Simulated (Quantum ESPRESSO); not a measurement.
# Magnetic state of LaCo2P2 from several starts

A self-consistent run ends on one state, which hangs on the start. Several orders of LaCo2P2 are started in Quantum ESPRESSO and their energies compared.

Main program and level: Quantum ESPRESSO 7.5; PBEsol; plane waves with GBRV 1.5 PBEsol potentials, no spin-orbit coupling.

**Measured values to reproduce.**

“Co-existence of short- and long-range magnetic order in LaCo2P2” (2021, arxiv:2107.02560) quotes from earlier work for LaCo2P2, tetragonal ThCr2Si2-type (polycrystalline, earlier study): moment (ordered moment per Co, perpendicular to [001]) 0.44 ± 0.03 μB [Literature value from an earlier neutron study; in-plane direction not resolved by powder …].

Most raw output is cut from this account.

**1. Set-up**

It takes space group I4/mmm (No. 139, tetragonal). The conventional cell has a = 3.800 Å, b = 3.800 Å, c = 11.014 Å, α = 90.00°, β = 90.00°, γ = 90.00°. Nearest to La lie 8 P at 3.15 Å and 8 Co at 3.35 Å. Co has 4 P at 2.20 Å and 4 Co at 2.69 Å and 4 La at 3.35 Å nearest. Nearest to P lie 4 Co at 2.20 Å and 4 La at 3.15 Å. Farther neighbours are not listed.

Coordinates:

```cif
data_structure
_symmetry_space_group_name_H-M 'I4/mmm'
_symmetry_Int_Tables_number 139
_cell_length_a 3.8004
_cell_length_b 3.8004
_cell_length_c 11.0141
_cell_angle_alpha 90.000
_cell_angle_beta 90.000
_cell_angle_gamma 90.000
_cell_volume 159.08
loop_
_atom_site_label
_atom_site_type_symbol
_atom_site_symmetry_multiplicity
_atom_site_Wyckoff_symbol
_atom_site_fract_x
_atom_site_fract_y
_atom_site_fract_z
_atom_site_occupancy
La1 La 2 a 0.00000 0.00000 0.00000 1
Co1 Co 4 d 0.00000 0.50000 0.25000 1
P1 P 4 e 0.00000 0.00000 0.35035 1
```

The cell comes from Materials Project 2023-11-01, a database of computed structures, and need not be the stable phase.

**2. Run 1, typed as ferro ++**

The signs are those of the starting moments on the seeded atoms, the atoms that are given a moment.

Contents of pw.in:

```
&CONTROL
  calculation = 'scf'
  prefix = 'pwscf'
  outdir = './tmp'
  pseudo_dir = './pseudo'
  disk_io = 'nowf'
/
&SYSTEM
  ibrav = 0
  celldm(1) = 8
  nat = 5
  ntyp = 3
  ecutwfc = 40
  ecutrho = 280
  nbnd = 39
  occupations = 'smearing'
  smearing = 'fd'
  degauss = 0.00734986
  nspin = 2
  starting_magnetization(1) = 0
  starting_magnetization(2) = 0.1176
  starting_magnetization(3) = 0
/
&ELECTRONS
  conv_thr = 1d-08
  electron_maxstep = 150
  mixing_beta = 0.3
/
ATOMIC_SPECIES
La    138.9055 la_pbesol_v1.uspp.F.UPF
Co     58.9332 co_pbesol_v1.2.uspp.F.UPF
P      30.9738 p_pbesol_v1.5.uspp.F.UPF
CELL_PARAMETERS alat
  -0.4488546757941    0.4488546757941    1.3008520395518
   0.4488546757941   -0.4488546757941    1.3008520395518
   0.4488546757941    0.4488546757941   -1.3008520395518
ATOMIC_POSITIONS crystal
La      0.0000000000    0.0000000000    0.0000000000
Co      0.7500000000    0.2500000000    0.5000000000
Co      0.2500000000    0.7500000000    0.5000000000
P       0.3503490900    0.3503490900    0.0000000000
P       0.6496509100    0.6496509100    0.0000000000
K_POINTS automatic
14 14 14 0 0 0
```

The run is started by

```
$ OMP_NUM_THREADS=1 mpirun -n 4 pw.x -nk 4 -in pw.in > pw.out
```

It took 25 min on 4 MPI ranks of Intel Xeon at 2.50GHz (Skylake/Cascade Lake), shared host; peak memory 1.6 GiB; 1.7 h of CPU time.

Spin moment in the atom's sphere by atom:

```csv
atom,spin moment in the atom's sphere (μB)
La1,0.011
Co2,0.463
Co3,0.463
P4,0.004
P5,0.004
```

This step gave:

```yaml
smearing_term_ts: 0.1259 eV
magnetization: 0.961 μB
absolute_magnetization: 1.06 μB
final_state: ferromagnetic
```

**3. Run 2, typed as antiferro +−**

pw.in: that of step 2 with these lines changed.

```diff
@@ -11,6 +11,6 @@
   nat = 5
-  ntyp = 3
+  ntyp = 4
   ecutwfc = 40
   ecutrho = 280
-  nbnd = 39
+  nbnd = 37
   occupations = 'smearing'
@@ -21,3 +21,4 @@
   starting_magnetization(2) = 0.1176
-  starting_magnetization(3) = 0
+  starting_magnetization(3) = -0.1176
+  starting_magnetization(4) = 0
 /
@@ -30,3 +31,4 @@
 La    138.9055 la_pbesol_v1.uspp.F.UPF
-Co     58.9332 co_pbesol_v1.2.uspp.F.UPF
+Co1    58.9332 co_pbesol_v1.2.uspp.F.UPF
+Co2    58.9332 co_pbesol_v1.2.uspp.F.UPF
 P      30.9738 p_pbesol_v1.5.uspp.F.UPF
@@ -38,4 +40,4 @@
 La      0.0000000000    0.0000000000    0.0000000000
-Co      0.7500000000    0.2500000000    0.5000000000
-Co      0.2500000000    0.7500000000    0.5000000000
+Co1     0.7500000000    0.2500000000    0.5000000000
+Co2     0.2500000000    0.7500000000    0.5000000000
 P       0.3503490900    0.3503490900    0.0000000000
```

The job ended after 32 min (4 MPI ranks; peak memory 1.6 GiB; 2.1 h of CPU time).

Spin moment in the atom's sphere by atom:

```csv
atom,spin moment in the atom's sphere (μB)
La1,0.0000
Co2,0.0001
Co3,0.0001
P4,0.0000
P5,0.0000
```

This step gave:

| Item | Value |
| --- | --- |
| smearing term TS | 0.1700 eV |
| magnetization | 0 μB |
| absolute magnetization | 0 μB |
| final state | non-magnetic |

**4. Energies of the orders**

An order is kept where moments of 0.15 μB or more survive with the typed signs; meshes match where a doubled cell samples the same k points as the first cell.

Orders:

```
       start    final state  typed order kept  energy over the lowest (meV a seeded atom)  largest site moment (μB)  net moment (μB a cell of the first run)  mesh matched  CPU time (s)
    ferro ++  ferromagnetic               yes                                           0                    0.4629                                   0.9613           yes          5970
antiferro +-   non-magnetic                no                                       8.602                         0                                        0           yes          7734
```

**5. What came out**

```json
{
  "lowest state found": "ferromagnetic (from ferro ++)",
  "largest site moment": "0.463 μB",
  "state without moments": "8.60 meV a seeded atom higher"
}
```

In words: At this level spin polarisation gains little. 1 start lost its moments. Only these 2 starts were compared; other wavevectors, canted and longer-period orders were not. A computed site moment is spin alone and hangs on the region that is counted: the program's spheres do not touch and miss the tail of the moment. Measured moments hold any orbital part as well, and belong to the order of the sample, which need not be the order of this run. Energies are free energies at an electronic temperature of 1160 K, which lowers moments and differences where the moments are itinerant.

Comparison with the measured values:

| quantity | measured | in the sphere |
| --- | --- | --- |
| moment (Co) (μB) | 0.44 | 0.46 (+5.2 %) |

Measured values from arxiv:2107.02560 (2021).

How well it matches: The moment is off by +5.2 %. No cell relaxation is part of this session.

[Logs and program files are shortened in this print: banners, set-up blocks, solver, clock and traceback lines can be left out without a mark of their own.]

[Logs are printed without paths, hosts, clocks, repeated set-up lines and the standing remarks that a program may print on its own settings, such as how far it seeks lower states.]

[Hosts, paths, dates, database ids (printed as entryN), source tags and the programs' standing remarks are cut or masked in the printed files.]

[Where a cell is said to come from a database of computed structures, the database is the Materials Project.]
